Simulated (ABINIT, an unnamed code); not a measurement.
Planning a run of ABINIT 10.8.3 on AlHO2 (Pnnm). The input:

```
acell 3*1.0 Angstrom
rprim 
  4.186247000000 0.000000000000 0.000000000000
  0.000000000000 4.734166000000 0.000000000000
  0.000000000000 0.000000000000 2.862746000000
ntypat 3
znucl 13 1 8
natom 8
typat 1 1 2 2 3 3 3 3
xred 
  0.500000000000 0.500000000000 0.500000000000
  0.000000000000 -0.000000000000 0.000000000000
  0.500000000000 -0.000000000000 0.500000000000
  0.000000000000 0.500000000000 0.000000000000
  0.739083000000 0.145168000000 0.500000000000
  0.260917000000 0.854832000000 0.500000000000
  0.760917000000 0.645168000000 0.000000000000
  0.239083000000 0.354832000000 0.000000000000
pp_dirpath "pseudos"
pseudos "Al.upf, H.upf, O.upf"
ecut 36
ngkpt 2 2 4
nshiftk 1
shiftk 0 0 0
kptopt 1
chksymbreak 0
istwfk *1
occopt 1
irdwfk 1
optdriver 99
bs_calctype 1
mbpt_sciss 2.458 eV
bs_loband 7
nband 22
bs_exchange_term 1
bs_coulomb_term 21
bs_coupling 0
bs_algorithm 2
bs_freq_mesh 0 14 0.1 eV
zcut 0.15 eV
ecuteps 3.6
ecutwfn 18
inclvkb 2
mdf_epsinf 3.27
irdden 1
bs_haydock_niter 300
bs_haydock_tol -0.02 0
indata_prefix "in"
outdata_prefix "out"
tmpdata_prefix "tmp"
```

```sh
OMP_NUM_THREADS=1 mpirun -n 4 abinit run.abi > log
```

Q: Estimate wall time and host memory on 4 MPI ranks of Arm Neoverse N1, shared host.

It took 65 s; on shared hardware allow 32 s to 2.2 min. Peak host memory was 0.56 GiB.

The kernel grows as the square of the matrix size, and full diagonalisation as its cube.

[Paths, hosts, dates, memory and timing lines, banners, echoed tables and standing remarks are left out of the program output.]

[Logs are printed without paths, hosts, clocks, repeated set-up lines and the standing remarks that a program may print on its own settings, such as how far it seeks lower states.]

[Runs of the session that timed out or met a known fault of the program may be left out.]

[Hosts, paths, dates, database ids (printed as entryN), source tags and the programs' standing remarks are cut or masked in the printed files.]

[G0W0 gaps are taken among the corrected bands and points alone; a level outside them can change the order at an edge.]

[Where the unnamed code stands beside ABINIT at settings called matched, ABINIT's density can come from a denser mesh and the files from another edition; pairs whose starting gaps differed by over 0.03 eV were left out, so agreement reads better than it is.]
